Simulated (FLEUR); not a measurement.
# EuP: parallel and opposed starts, part 2 of 3

Does EuP prefer parallel or opposed moments?

FLEUR MaX-R8.1; PBE with U = 6 eV on Eu f; all-electron FLAPW, Dirac cores, scalar-relativistic bands.

So far, largest spin moment in the muffin-tin sphere (μB): step 2 (order 1, typed as ferro +) 6.76.

### Step 3. Start 2: antiferro q=(0,0,1/2) +-

Another pattern of signs weighs the neighbour shells otherwise.

The cell is doubled to 4 atoms to hold this order. The mesh is halved along the doubled vector, so that both cells sample the same points. The k list default-1 (kpts.xml, not shown) is a Γ-centred 8×8×4 mesh.

inp.xml reads:

```
<?xml version="1.0" encoding="UTF-8" standalone="no"?>
<fleurInput fleurInputVersion="0.39">
   <comment>
      EuP
   </comment>
   <calculationSetup>
      <cutoffs Kmax="3.6" Gmax="10.8" GmaxXC="10.8" numbands="0"/>
      <scfLoop itmax="130" minDistance="0.0001" maxIterBroyd="15" imix="Anderson" alpha="0.05" precondParam="0.0" spinf="2.0" sdNocoIR="T"/>
      <coreElectrons ctail="T" frcor="F" kcrel="0" coretail_lmax="0"/>
      <xcFunctional name="pbe" relativisticCorrections="F"/>
      <magnetism jspins="2"/>
      <soc l_soc="F" theta="0.0" phi="0.0" spav="F"/>
      <expertModes spex="0" secvar="F"/>
      <geometryOptimization l_f="F" forcealpha="1.0" forcemix="BFGS" epsdisp="0.00001" epsforce="0.00001"/>
      <ldaU l_linMix="F" mixParam="0.05" spinf="1.0"/>
   </calculationSetup>
   <cell>
      <bzIntegration valenceElectrons="44.0" mode="hist" fermiSmearingEnergy="0.00110248">
         <kPointListSelection listName="default-1"/>
         <xi:include xmlns:xi="http://www.w3.org/2001/XInclude" href="kpts.xml"> </xi:include>
      </bzIntegration>
      <xi:include xmlns:xi="http://www.w3.org/2001/XInclude" href="sym.xml"> </xi:include>
      <bulkLattice scale="1.0">
         <bravaisMatrix>
            <row-1>    0.0000000000000000     5.5899484677579689     5.5899484677579689</row-1>
            <row-2>    5.5899484677579689     0.0000000000000000     5.5899484677579689</row-2>
            <row-3>   11.1798969355159379    11.1798969355159379     0.0000000000000000</row-3>
         </bravaisMatrix>
      </bulkLattice>
   </cell>
   <atomSpecies>
      <species name="Europium (7.000" element="Eu" atomicNumber="63">
         <mtSphere radius="2.8" gridPoints="925" logIncrement="0.014"/>
         <atomicCutoffs lmax="10" lnonsphr="8"/>
         <electronConfig flipSpins="F">
            <coreConfig>(1s1/2) (2s1/2) (2p1/2) (2p3/2) (3s1/2) (3p1/2) (3p3/2) (4s1/2) (3d3/2) (3d5/2) (4p1/2) (4p3/2) (4d3/2) (4d5/2)</coreConfig>
            <valenceConfig>(5s1/2) (5p1/2) (5p3/2) (6s1/2) (4f5/2) (4f7/2)</valenceConfig>
            <stateOccupation state="(4f5/2)" spinUp="3.0" spinDown="0.0"/>
            <stateOccupation state="(4f7/2)" spinUp="4.0" spinDown="0.0"/>
         </electronConfig>
         <energyParameters s="6" p="6" d="5" f="4"/>
         <ldaU l="3" U="6.0" J="0.0" l_amf="F"/>
         <lo type="SCLO" l="0" n="5" eDeriv="0"/>
         <lo type="SCLO" l="1" n="5" eDeriv="0"/>
      </species>
      <species name="Europium (-7.000" element="Eu" atomicNumber="63">
         <mtSphere radius="2.8" gridPoints="925" logIncrement="0.014"/>
         <atomicCutoffs lmax="10" lnonsphr="8"/>
         <electronConfig flipSpins="F">
            <coreConfig>(1s1/2) (2s1/2) (2p1/2) (2p3/2) (3s1/2) (3p1/2) (3p3/2) (4s1/2) (3d3/2) (3d5/2) (4p1/2) (4p3/2) (4d3/2) (4d5/2)</coreConfig>
            <valenceConfig>(5s1/2) (5p1/2) (5p3/2) (6s1/2) (4f5/2) (4f7/2)</valenceConfig>
            <stateOccupation state="(4f5/2)" spinUp="0.0" spinDown="3.0"/>
            <stateOccupation state="(4f7/2)" spinUp="0.0" spinDown="4.0"/>
         </electronConfig>
         <energyParameters s="6" p="6" d="5" f="4"/>
         <ldaU l="3" U="6.0" J="0.0" l_amf="F"/>
         <lo type="SCLO" l="0" n="5" eDeriv="0"/>
         <lo type="SCLO" l="1" n="5" eDeriv="0"/>
      </species>
      <species name="Phosphorous (P)" element="P" atomicNumber="15">
         <mtSphere radius="2.15" gridPoints="711" logIncrement="0.016"/>
         <atomicCutoffs lmax="8" lnonsphr="6"/>
         <electronConfig flipSpins="F">
            <coreConfig>(1s1/2) (2s1/2) (2p1/2) (2p3/2)</coreConfig>
            <valenceConfig>(3s1/2) (3p1/2) (3p3/2)</valenceConfig>
            <stateOccupation state="(3p1/2)" spinUp="0.500000" spinDown="0.500000"/>
            <stateOccupation state="(3p3/2)" spinUp="1.000000" spinDown="1.000000"/>
         </electronConfig>
         <energyParameters s="3" p="3" d="3" f="4"/>
      </species>
   </atomSpecies>
   <atomGroups>
      <atomGroup species="Europium (7.000">
         <relPos label="                   1">.0000000000 .0000000000 .0000000000</relPos>
         <force calculate="T" relaxXYZ="TTT"/>
      </atomGroup>
      <atomGroup species="Europium (-7.000">
         <relPos label="                   2">.0000000000 .0000000000 1.000/2.000</relPos>
         <force calculate="T" relaxXYZ="TTT"/>
      </atomGroup>
      <atomGroup species="Phosphorous (P)">
         <relPos label="                   3">1.000/2.000 1.000/2.000 1.000/4.000</relPos>
         <relPos label="                   4">1.000/2.000 1.000/2.000 -1.000/4.000</relPos>
         <force calculate="T" relaxXYZ="TTT"/>
      </atomGroup>
   </atomGroups>
   <output dos="F" band="F" slice="F">
      <bandDOS minEnergy="-.5*Htr" maxEnergy="0.5*Htr" sigma="0.015" storeEVData="T"/>
      <plotting iplot="0" polar="F">
         <plot TwoD="T" vec1="  1.0  0.0  0.0" vec2="  0.0  1.0  0.0" vec3="  0.0  0.0  1.0" zero="  0.0  0.0  0.0" file="plot"/>
      </plotting>
      <moessbauerParams electricFieldGradient="F" isomerShift="F" coreHyperfine="F" valenceHyperfine="F"/>
   </output>
</fleurInput>
```

crystal.txt reads:

```
EuP
&input film=F cartesian=F /
0.00000000000  2.95807333930  2.95807333930
2.95807333930  0.00000000000  2.95807333930
5.91614667860  5.91614667860  0.00000000000
1.8897261246
1.0 1.0 1.0

4
63 0.00000000000  0.00000000000  0.00000000000 : 7.000
63 0.00000000000  0.00000000000  0.50000000000 : -7.000
15 0.50000000000  0.50000000000  0.25000000000
15 0.50000000000  0.50000000000  0.75000000000

&kpt div1=8 div2=8 div3=4 gamma=T /
```

The run is started by

```sh
$ OMP_NUM_THREADS=1 inpgen -f crystal.txt > inpgen.log  # inp.xml is then edited as shown
$ OMP_NUM_THREADS=1 mpirun -n 4 fleur_MPI > fleur.log
```

The log of the run:

```text
[banner, memory and clock lines left out]
Welcome to FLEUR        (www.flapw.de)
      MaX-Release 8.1          (www.max-centre.eu)

 ========== k-point set info ==========
 Selected k-point list: default-1
 k-point list type: mesh
 0 x 0 x 0
 Number of k points: 80

 ------------Calculation Setup---------------------------
 Number of PE/node        :            4
 Number of OMP-threads    :            1
 k-points in parallel     :            4
 pe's per k-point         :            1
 No of k-point loops      :           20
 Eigenvalue solver        :       lapack
 Number of basis functions:          589
 Approximate size of matrices (H+S) per k-point:         0.005 GB
 Iteration:     1   Distance:      20.82687513 me/bohr^3
 Iteration:     2   Distance:      10.77049386 me/bohr^3
 Iteration:     3   Distance:       4.11992197 me/bohr^3
 Iteration:     4   Distance:       3.66241563 me/bohr^3
 Iteration:     5   Distance:       1.57738537 me/bohr^3
 Iteration:     6   Distance:       1.21200907 me/bohr^3
 Iteration:     7   Distance:       0.32572076 me/bohr^3
 Iteration:     8   Distance:       0.41671523 me/bohr^3
 Iteration:     9   Distance:       0.15212802 me/bohr^3
 Iteration:    10   Distance:       0.07843769 me/bohr^3
 Iteration:    11   Distance:       0.04533121 me/bohr^3
 Iteration:    12   Distance:       0.03158235 me/bohr^3
 Iteration:    13   Distance:       0.01096719 me/bohr^3
 Iteration:    14   Distance:       0.00300564 me/bohr^3
 Iteration:    15   Distance:       0.00146433 me/bohr^3
 Iteration:    16   Distance:       0.00115429 me/bohr^3
 Iteration:    17   Distance:       0.00069080 me/bohr^3
 Iteration:    18   Distance:       0.00043309 me/bohr^3
 Iteration:    19   Distance:       0.00016551 me/bohr^3
 Iteration:    20   Distance:       0.00011532 me/bohr^3
 Iteration:    21   Distance:       0.00008010 me/bohr^3

 ********************************************************************
 Run finished successfully
 Stop message:
   all done
 ********************************************************************

--- out.xml (last complete iteration) ---
<iteration numberForCurrentRun="   21" overallNumber="   21">
         [... left out ...]
         <bandgap value="0.0000001345" units="eV"/>
         <sumValenceSingleParticleEnergies value="-5.4896543049" units="Htr"/>
         <FermiEnergy value="0.2184292498" units="Htr"/>
         <valenceDensity>
            <mtCharges spin="1">
               <mtCharge atomType="1" total="10.9965920" s="1.0580911" p="2.9503741" d="0.2765927" f="6.7083256"/>
               <mtCharge atomType="2" total="4.1865845" s="1.0460466" p="2.9199793" d="0.2008048" f="0.0167174"/>
               <mtCharge atomType="3" total="1.5796693" s="0.6337278" p="0.9370860" d="0.0077357" f="0.0009024"/>
            </mtCharges>
            <mtCharges spin="2">
               <mtCharge atomType="1" total="4.1865845" s="1.0460466" p="2.9199793" d="0.2008048" f="0.0167174"/>
               <mtCharge atomType="2" total="10.9965923" s="1.0580911" p="2.9503741" d="0.2765927" f="6.7083258"/>
               <mtCharge atomType="3" total="1.5796693" s="0.6337278" p="0.9370860" d="0.0077357" f="0.0009024"/>
            </mtCharges>
            <spinDependentCharge spin="1" total="21.9999998" interstitial="3.6574847" mtSpheres="18.3425151"/>
            <spinDependentCharge spin="2" total="22.0000002" interstitial="3.6574847" mtSpheres="18.3425154"/>
            <totalCharge value="44.0000000000"/>
         </valenceDensity>
         [... left out ...]
         <magneticMomentsInMTSpheres units="muBohr">
            <globalMagMoment atomType="1" vec="0.00000   0.00000   6.81001"/>
            <localMagMoment atomType="1" vec="0.00000   0.00000   6.81001"/>
            <globalMagMoment atomType="2" vec="0.00000   0.00000  -6.81001"/>
            <localMagMoment atomType="2" vec="0.00000   0.00000  -6.81001"/>
            <globalMagMoment atomType="3" vec="0.00000   0.00000   0.00000"/>
            <localMagMoment atomType="3" vec="0.00000   0.00000   0.00000"/>
         </magneticMomentsInMTSpheres>
         [... left out ...]
         <totalEnergy value="   -22389.2637758649" units="Htr">
            <sumOfEigenvalues value="   -13729.7391589159">
               <coreElectrons value="-13724.2495046110"/>
               <valenceElectrons value="-5.4896543049"/>
            </sumOfEigenvalues>
            <densityCoulombPotentialIntegral value="-37320.9298595290"/>
            <densityEffectivePotentialIntegral value="-38017.9064486662"/>
            <chargeDenXCDenIntegral value="-533.8011453247"/>
            <FockExchangeEnergyValence value="0.0000000000"/>
            <FockExchangeEnergyCore value="0.0000000000"/>
         [... left out ...]
            <dftUCorrection value="-1.4186988610"/>
            <tkbTimesEntropy value="0.0004825255"/>
            <freeEnergy value="-22389.2642583904"/>
            <extrapolationTo0K value="-22389.2640171277"/>
         </totalEnergy>
         [... left out ...]
         <ldaUDensityMatrixConvergence>
            <distance spin="1" distance="0.000012"/>
            <distance spin="2" distance="0.000012"/>
         </ldaUDensityMatrixConvergence>
         <densityConvergence units="me/bohr^3">
            <chargeDensity spin="1" distance="0.0000528305"/>
            <chargeDensity spin="2" distance="0.0000515113"/>
            <overallChargeDensity distance="0.0000800988"/>
            <spinDensity distance="0.0000668816"/>
         </densityConvergence>
      </iteration>
```

It took 2 min on 4 MPI ranks of AMD EPYC 7R43, shared host; peak memory 0.49 GiB.

Spin moment in the muffin-tin sphere by atom:

| atom | spin moment in the muffin-tin sphere (μB) |
| --- | --- |
| Eu1 | 6.81 |
| Eu2 | -6.81 |
| P3 | 0.00 |
| P4 | 0.00 |

This step gave:

| Quantity | Value |
| --- | --- |
| free energy | -609242.9175 eV |
| program's band gap on this mesh (in a metal only a level spacing) | 1.34e-7 eV |
| magnetization | 0 μB |
| final state | antiferromagnetic |

It lies 29.0 meV a seeded atom under the first start, and its largest moment is 6.81 μB against 6.76 μB.

### Step 4. Order 3, typed as antiferro q=(0,1/2,1/2) +-

Another pattern of signs weighs the neighbour shells otherwise.

The cell is doubled to 4 atoms to hold this order. The mesh is halved along the doubled vector, so that both cells sample the same points. The k list default-1 (kpts.xml, not shown) is a Γ-centred 8×4×8 mesh.

Changes to inp.xml since step 3:

```diff
@@ -25,4 +25,4 @@
             <row-1>    0.0000000000000000     5.5899484677579689     5.5899484677579689</row-1>
-            <row-2>    5.5899484677579689     0.0000000000000000     5.5899484677579689</row-2>
-            <row-3>   11.1798969355159379    11.1798969355159379     0.0000000000000000</row-3>
+            <row-2>   11.1798969355159379     0.0000000000000000    11.1798969355159379</row-2>
+            <row-3>   11.1798969355159379     5.5899484677579689     5.5899484677579689</row-3>
          </bravaisMatrix>
@@ -77,3 +77,3 @@
       <atomGroup species="Europium (-7.000">
-         <relPos label="                   2">.0000000000 .0000000000 1.000/2.000</relPos>
+         <relPos label="                   2">.0000000000 1.000/2.000 .0000000000</relPos>
          <force calculate="T" relaxXYZ="TTT"/>
@@ -81,4 +81,7 @@
       <atomGroup species="Phosphorous (P)">
-         <relPos label="                   3">1.000/2.000 1.000/2.000 1.000/4.000</relPos>
-         <relPos label="                   4">1.000/2.000 1.000/2.000 -1.000/4.000</relPos>
+         <relPos label="                   3">1.000/2.000 .0000000000 1.000/2.000</relPos>
+         <force calculate="T" relaxXYZ="TTT"/>
+      </atomGroup>
+      <atomGroup species="Phosphorous (P)">
+         <relPos label="                   4">1.000/2.000 1.000/2.000 1.000/2.000</relPos>
          <force calculate="T" relaxXYZ="TTT"/>
```

crystal.txt reads:

```
EuP
&input film=F cartesian=F /
0.00000000000  2.95807333930  2.95807333930
5.91614667860  0.00000000000  5.91614667860
5.91614667860  2.95807333930  2.95807333930
1.8897261246
1.0 1.0 1.0

4
63 0.00000000000  0.00000000000  0.00000000000 : 7.000
63 0.00000000000  0.50000000000  0.00000000000 : -7.000
15 0.50000000000  0.00000000000  0.50000000000
15 0.50000000000  0.50000000000  0.50000000000

&kpt div1=8 div2=4 div3=8 gamma=T /
```

The log of the run:

```text
[banner, memory and clock lines left out]
Welcome to FLEUR        (www.flapw.de)
      MaX-Release 8.1          (www.max-centre.eu)

 ========== k-point set info ==========
 Selected k-point list: default-1
 k-point list type: mesh
 0 x 0 x 0
 Number of k points: 80

 [... set-up left out ...]
 Iteration:     1   Distance:      20.83500437 me/bohr^3
 Iteration:     2   Distance:      10.52843596 me/bohr^3
 Iteration:     3   Distance:       4.12228835 me/bohr^3
 Iteration:     4   Distance:       3.64370300 me/bohr^3
 Iteration:     5   Distance:       1.65817477 me/bohr^3
[...]
[... left out ...]
            <freeEnergy value="-22389.2626709327"/>
            <extrapolationTo0K value="-22389.2623997664"/>
         </totalEnergy>
         [... left out ...]
         <ldaUDensityMatrixConvergence>
            <distance spin="1" distance="0.000007"/>
            <distance spin="2" distance="0.000007"/>
         </ldaUDensityMatrixConvergence>
         <densityConvergence units="me/bohr^3">
            <chargeDensity spin="1" distance="0.0000515816"/>
            <chargeDensity spin="2" distance="0.0000514192"/>
            <overallChargeDensity distance="0.0000791790"/>
            <spinDensity distance="0.0000658778"/>
         </densityConvergence>
      </iteration>
```

The job ended after 3.3 min (4 MPI ranks; peak memory 0.53 GiB).

Spin moment in the muffin-tin sphere by atom:

| atom | spin moment in the muffin-tin sphere (μB) |
| --- | --- |
| Eu1 | 6.78 |
| Eu2 | -6.78 |
| P3 | 0.03 |
| P4 | -0.03 |

Numbers from this step:

```
free energy                                                       : -609242.8743 eV
program's band gap on this mesh (in a metal only a level spacing) : 0.01566 eV
magnetization                                                     : 0 μB
final state                                                       : antiferromagnetic
```

It lies 7.36 meV a seeded atom under the first start, and its largest moment is 6.78 μB against 6.76 μB.

### Step 5. Energies of the orders

Free energies are divided by the number of seeded atoms, so that cells of unlike size compare. Wavevectors q in the names are fractions of the primitive cell's reciprocal vectors.

Orders:

| start | final state | typed order kept | energy over the lowest (meV a seeded atom) | largest sphere moment (μB) | net moment (μB a primitive cell) | mesh matched | CPU time (s) |
| --- | --- | --- | --- | --- | --- | --- | --- |
| ferro + | ferromagnetic, with opposed induced moments | yes | 28.96 | 6.765 | 6.728 | yes | 113.4 |
| antiferro q=(0,0,1/2) +- | antiferromagnetic | yes | 0 | 6.81 | 0 | yes | 488.8 |
| antiferro q=(0,1/2,1/2) +- | antiferromagnetic | yes | 21.6 | 6.783 | 0 | yes | 793 |

(Continued in part 3 of 3.)

[Logs and program files are shortened in this print: banners, set-up blocks, solver, clock and traceback lines can be left out without a mark of their own.]

[Logs are printed without paths, hosts, clocks, repeated set-up lines and the standing remarks that a program may print on its own settings, such as how far it seeks lower states.]

[Hosts, paths, dates, database ids (printed as entryN), source tags and the programs' standing remarks are cut or masked in the printed files.]

[Where a cell is said to come from a database of computed structures, the database is the Materials Project.]
